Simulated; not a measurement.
# ZnS (F-43m): Se_S, q = 0, part 2 of 2

Wanted: the geometry of Se_S at charge 0 in ZnS (F-43m), and the states that it brings. We take a cell of 54 host atoms with 1 S taken out and 1 Se put in.

Plane-wave PAW DFT, r2SCAN; relaxation and single points of a defect supercell.

So far: The starting structure; Relaxation, r2SCAN.

## Step 3: Single point on the relaxed structure

Level of this step: plane-wave PAW DFT, r2SCAN; single point of a neutral defect supercell on the structure relaxed with r2SCAN; PAW set soft_1.

Defect states can disperse in a cell of this size, so the energy is taken again at a 2×2×2 shifted mesh, on the relaxed structure. This run also reports how far each state near the gap is spread.

The sampling is now a 2×2×2 shifted mesh.

q0.point/input.yaml reads:

```yaml
crystal:
  checkpoint: "../q0.relax.run"
  host: checkpoint
basis:
  ecutwfc: 500
  xc_grid: 2
hamiltonian:
  xc: r2scan
  pseudopotentials: { kind: paw, paw: { folder: soft_1 } }
kpoints:
  mp_grid: { grid: [2, 2, 2], shift: [0.5, 0.5, 0.5] }
scf:
  occupations: { method: fermi_dirac, width: 0.01 }
  max_iter: 100
output:
  forces: true
  eigenvalues: true
  charged_corrections:
    epsilon: 6.09
    static_epsilon: 9.21
    defect_position: [0.25, 0.583333, 0.583333]
  eigenstates: { localisation: true }
  populations: true
  band_densities: [{ bands: [v1, v1] }, { bands: [c1, c1] }]
  write_density: true
  write_potential: true
  volumetric_format: npy
checkpoint:
  read: "../q0.relax.run"
  write: "../q0.point.run"
  compress: false
  write_wavefunctions: false
  write_every: 100000
```

Started as:

```console
$ dft run input.yaml --threads 4 --pin off --max-ram 15073MiB --backend cpu --events-out ev --progress --plain --runs-dir out
```

Numbers of over 12 decimals in the logs are rounded to 6 here.

Log:

```text
[...]
crystal.checkpoint: the structure is that of <dir>, a `relax` run, at its step 7: its result, under r2scan at a charge of 0 e; 54 atoms read, 0 with a starting moment; crystal.structure_sha256 for this input is
[...]
Crystal: 54 atoms, lattice volume = 1057.178 Å³
Basis set: ecut = 500 eV, 26813 PW (Γ), exchange–correlation on 180×180×180 points (8 copies of the dense FFT grid, shifted against one another)
Bands: 302, of which v1, the nominal top of the filled ones, is band 248 counted from 1 (247 counted from 0)
Symmetry: 1 space group operations
[...]
k-points: 4 of 8 (time reversal used)
[...]
Stability of the state it starts from, as read at its close in the unpolarized treatment: not read negative (Ritz values of 1 − χ₀K, real part plus size of imaginary part, from 0.97 to 1.1, by its mixing steps under no symmetry)
[...]
SCF iter   8: F=-118875.184798 eV  HF=-118875.184798 eV  |F-HF|=1.68e-8  |Δ(HF+E_count)|=   3.91e-7  Δρ=1.81e-6  dr2=2.03e-8  dr2_τ=4.97e-10  ethr=2.02e-11  ⟨swp⟩=19.2  Hψ=13715  notcnv=0
SCF 1 converged in 8 iterations: F = -118875.184798 eV  dr2 = 2.03e-8
[...]
SCF converged after 8 iterations
Free energy (F): -118875.184798 eV
[...]
Internal energy: -118875.184798 eV  (E = F + TS)
E sigma→0 (E₀):  -118875.184798 eV
Fermi energy:    7.235202 eV
[...]
--- Forces (eV/Å), atoms counted from 1 ---
  atom   1  Zn     0.02678821     0.02555487     0.02855628
  atom   2  S     -0.02587165    -0.02919890    -0.02399700
  [... 1 atom left out ...]
  atom   4  S     -0.02087462    -0.02245492    -0.02161333
  [... 3 atoms left out ...]
  atom   8  S     -0.02670429    -0.02499510    -0.02481325
  [... 1 atom left out ...]
  atom  10  Se    -0.01339312    -0.01441657    -0.01936587
  [... 3 atoms left out ...]
  atom  14  S     -0.02856888    -0.02178563    -0.03126540
  [... 2 atoms left out ...]
  atom  17  Zn     0.03253612     0.02062459     0.02197924
  [... 11 atoms left out ...]
  atom  29  Zn     0.01675084     0.02988540     0.02012853
  [... 3 atoms left out ...]
  atom  33  Zn     0.01978621     0.02022572     0.03741112
  [... 1 atom left out ...]
  atom  35  Zn     0.03127481     0.03280586     0.03431410
  [... 10 atoms left out ...]
  atom  46  S     -0.02192450    -0.02194140    -0.02227771
  [... 5 atoms left out ...]
  atom  52  S     -0.02971453    -0.02169470    -0.03077782
  [... 2 atoms left out ...]
  max |Σ_I F_I| component: 8.86e-5 eV/Å
--- Band table (eV) ---
[...]
[... further k-points left out ...]
--- Löwdin populations: 54 sites ---
  site symbol       q [e]
     0     Zn     10.6751
     1      S      7.1359
  [... 1 atom left out ...]
     3      S      7.1345
  [... 3 atoms left out ...]
     7      S      7.1345
  [... 1 atom left out ...]
     9     Se     17.1340
  [... 3 atoms left out ...]
    13      S      7.1346
  [... 2 atoms left out ...]
    16     Zn     10.6780
  [... 11 atoms left out ...]
    28     Zn     10.6780
  [... 3 atoms left out ...]
    32     Zn     10.6778
  [... 1 atom left out ...]
    34     Zn     10.6781
  [... 10 atoms left out ...]
    45      S      7.1345
  [... 5 atoms left out ...]
    51      S      7.1346
  [... 2 atoms left out ...]
  spilling = 0.010339 (of n_electrons = 496.000000)
--- Band densities, each state counted as filled ---
  window                                       electrons  max residual (eV)  cut levels
  bands: [v1, v1]                               2.000000             2.8e-9           1
  bands: [c1, c1]                               2.000000             2.7e-4           0
```

It took 3.4 min on 4 threads of Arm Neoverse V1, shared host; peak memory 7.3 GiB; 13 min of CPU time.

Under r2SCAN at a 2×2×2 shifted mesh the largest force component on this structure is 0.04 eV/Å.

From eigenstates.tsv, first k-point; energies on the run's zero. The participation number counts the atoms that a state is spread over, of 54; bands count from 0.

| spin | band | energy (eV) | occupation | participation | largest share on | share |
| --- | --- | --- | --- | --- | --- | --- |
| both | 242 | 5.015 | 2.00 | 33.7 | Se10 | 0.07 |
| both | 243 | 5.143 | 2.00 | 33.4 | Se10 | 0.09 |
| both | 244 | 5.223 | 2.00 | 37.1 | Se10 | 0.07 |
| both | 245 | 5.223 | 2.00 | 37.0 | Se10 | 0.07 |
| both | 246 | 5.641 | 2.00 | 38.1 | Se10 | 0.06 |
| both | 247 | 5.641 | 2.00 | 38.1 | Se10 | 0.06 |
| both | 248 | 8.823 | 0.00 | 53.1 | Zn1 | 0.02 |
| both | 249 | 9.543 | 0.00 | 52.4 | Zn27 | 0.02 |
| both | 250 | 9.704 | 0.00 | 51.1 | Zn45 | 0.03 |
| both | 251 | 9.869 | 0.00 | 50.9 | Zn35 | 0.03 |
| both | 252 | 9.889 | 0.00 | 50.6 | Zn1 | 0.03 |

Under r2SCAN at the first k-point of a 2×2×2 shifted mesh, the highest filled state is spread over 38 of 54 atoms, and the lowest empty one, 3.18 eV above it, is spread over 53 of 54 atoms.

Valence electrons by atom (Löwdin), nearest atoms first, with the excess over far atoms of the same element, which can also hold differences between inequivalent host sites (the log counts sites from 0):

| atom | distance from the centre (Å) | electrons | excess |
| --- | --- | --- | --- |
| Se10 | 0.00 | 17.134 | - |
| Zn35 | 2.41 | 10.678 | 0.003 |
| Zn33 | 2.42 | 10.678 | 0.003 |
| Zn17 | 2.42 | 10.678 | 0.003 |
| Zn29 | 2.42 | 10.678 | 0.003 |
| S4 | 3.83 | 7.135 | -0.001 |
| S46 | 3.83 | 7.135 | -0.001 |
| S52 | 3.83 | 7.135 | -0.001 |

Smooth density of the highest filled band in the ac plane at fractional y = 0.583, through the centre, with atoms of S and Se within 0.45 Å of it.

Values in units of 1e-2 Å⁻³, 13 rows by 16 columns, each cell a mean:
```
0.1 0.0 0.5 1.1 0.3 0.1 0.0 0.3 1.1 0.4 0.1 0.0 0.2 1.4 1.1 0.2
0.6 0.0 0.0 0.2 1.1 0.8 0.1 0.0 0.1 0.5 1.0 0.2 0.0 0.1 0.4 1.8
0.4 0.0 0.0 0.0 0.4 0.5 0.1 0.0 0.0 0.2 0.5 0.2 0.0 0.0 0.1 0.6
0.1 0.2 0.6 0.4 0.1 0.1 0.1 0.1 0.2 0.0 0.1 0.1 0.1 0.2 0.1 0.0
0.1 0.3 1.8 2.0 0.5 0.1 0.1 0.4 1.3 0.4 0.1 0.1 0.2 1.2 0.7 0.1
0.3 0.1 0.5 0.5 0.3 1.2 0.2 0.1 0.5 0.4 1.0 0.2 0.1 0.5 0.4 1.0
0.5 0.1 0.0 0.2 1.5 1.9 0.4 0.0 0.0 0.3 0.9 0.3 0.0 0.0 0.2 0.8
0.1 0.0 0.1 0.1 0.2 0.3 0.2 0.1 0.1 0.0 0.1 0.1 0.0 0.1 0.0 0.1
0.1 0.1 0.6 0.9 0.2 0.1 0.1 0.4 1.3 0.5 0.0 0.1 0.2 0.7 0.5 0.1
0.1 0.0 0.3 0.8 0.3 0.2 0.0 0.2 1.2 0.5 0.5 0.1 0.1 0.6 0.5 0.4
0.5 0.0 0.0 0.2 1.2 0.9 0.1 0.0 0.1 0.8 1.9 0.5 0.0 0.0 0.3 1.1
0.2 0.0 0.0 0.0 0.2 0.3 0.1 0.0 0.0 0.1 0.3 0.2 0.0 0.0 0.0 0.2
0.1 0.1 0.4 0.5 0.1 0.1 0.1 0.2 0.4 0.1 0.0 0.1 0.2 0.8 0.4 0.0
```
Columns run along a (11.4 Å), rows up along c (11.4 Å). Atoms in or near the plane, at fractional coordinates: S at (0.25, 0.25), Se at (0.25, 0.58), S at (0.25, 0.92), S at (0.59, 0.25), S at (0.58, 0.58), S at (0.58, 0.92), S at (0.92, 0.25), S at (0.92, 0.58), S at (0.92, 0.92).

Smooth density of the lowest empty band in the ac plane at fractional y = 0.583, through the centre, with atoms of S and Se within 0.45 Å of it.

Ten even steps from '0' (-0.95 × 1e-3 Å⁻³) to '9' (9.00 × 1e-3 Å⁻³), each cell a mean:
```
23421245421122226875212211267532
11221365452112115966621221156464
31111159764111112687841111125689
41111114664211211147741112212467
11111111111222221111221112222112
11111111112333222112222222222222
22111111112333221112233322111223
22111122111233222221122221122212
11111122321122114654211221245642
21111220022111115854521111155476
31111122123111112785531111135567
21111112222111111245421111112344
11111111111111111111111111111111
33221111111111111112333322111233
44431111112221111112344432111134
44431233212222113421244432233213
24431267731232126984223431268741
12221255573122214855521221167575
41111146554112212565741111138778
32111112443111221234541111113455
22211111111112222111111111111111
33321111112222211122111111111223
44432111112333211112222111111234
44432122111233222221122211132123
```
Columns run along a (11.4 Å), rows up along c (11.4 Å). Atoms in or near the plane, at fractional coordinates: S at (0.25, 0.25), Se at (0.25, 0.58), S at (0.25, 0.92), S at (0.59, 0.25), S at (0.58, 0.58), S at (0.58, 0.92), S at (0.92, 0.25), S at (0.92, 0.58), S at (0.92, 0.92).

Electrostatic potential energy in the ac plane at fractional y = 0.583, through the centre, with atoms of S and Se within 0.45 Å of it. With pseudopotentials it is smooth inside the atoms' cores, unlike the true potential.

Ten even steps from '0' (-35 eV) to '9' (11 eV), each cell a mean:
```
87788610268877884013787788720148
89999711105899985011279999820104
79999951002899998300058999972001
79999997435899999863368999998534
89999999988999999998889999999988
88999999988889999999878999999988
56899999986568999999755789999986
55788767887557888778864578877887
87888556668878885113787788720158
89998669976899985011179999820104
79999867985799998400048999972001
79999987555799999863368999997534
89999999888899999998889999999988
88999999988899999999888999999988
45899999986578999999755789999986
54689877887557888778864578877888
87788611268767885113787788730158
89999711106899985011179999830103
79999851002899998300048999972001
79999997435899999863368999998534
89999999888999999998889999999988
88999999988899999999888999999988
45799999986468999999755789999986
54688877887447888778864578877888
```
Columns run along a (11.4 Å; values clipped at the 3rd and 97th percentile), rows up along c (11.4 Å). Atoms in or near the plane, at fractional coordinates: S at (0.25, 0.25), Se at (0.25, 0.58), S at (0.25, 0.92), S at (0.59, 0.25), S at (0.58, 0.58), S at (0.58, 0.92), S at (0.92, 0.25), S at (0.92, 0.58), S at (0.92, 0.92).

## Step 4: Outcome

```
charge                                                                 : 0
total moment                                                           : none, the run has no spin polarisation
energy gained in the first finished relaxation of this state as set up : 0.82 eV, from the randomly displaced start
largest displacement from the ideal sites                              : 0.08 Å
neighbours of Se10                                                     : Zn 2.41, Zn 2.42, Zn 2.42, Zn 2.42, S 3.82, S 3.82, S 3.82, S 3.83, S 3.83, S 3.83, S 3.83, S 3.83, S 3.83, S 3.83 Å
move of Se10 off its site                                              : 0.00 Å
highest filled state at the first k-point                              : spread over 38 of 54 atoms
lowest empty state at the first k-point                                : 3.18 eV above it, spread over 53 of 54 atoms
```

At charge 0 the cell relaxes by 0.82 eV from its start (a figure that depends in part on that start) in its first finished relaxation; after the last one (r2SCAN) atoms stand up to 0.08 Å from the ideal sites; at the first k-point the highest filled state is spread over 38 of 54 atoms and the lowest empty one lies 3.18 eV above it. place-levels (r2SCAN) holds charge 0 at 0 μB, and puts (+1/0) at 0.00 eV (with band filling) and (0/−1) at 2.70 eV (with band filling) above the valence top, with a gap of 2.70 eV. The energy fell by 0.815 eV from the randomly displaced start; against the sites as typed, Zn17 ends farthest off, by 0.08 Å. Limits: r2SCAN makes the gap too small and tends to spread out bound carriers.

[Logs are printed without paths, hosts, clocks, repeated set-up lines and the standing remarks that a program may print on its own settings, such as how far it seeks lower states.]

[Hosts, paths, dates, database ids (printed as entryN), source tags and the programs' standing remarks are cut or masked in the printed files.]

[A defect's name tells the site on which it was built; relaxed atoms can leave that site.]

[For some hosts the program warned that the k-mesh of the response run may be too coarse for force constants and the static dielectric constant; such warnings are not shown here.]
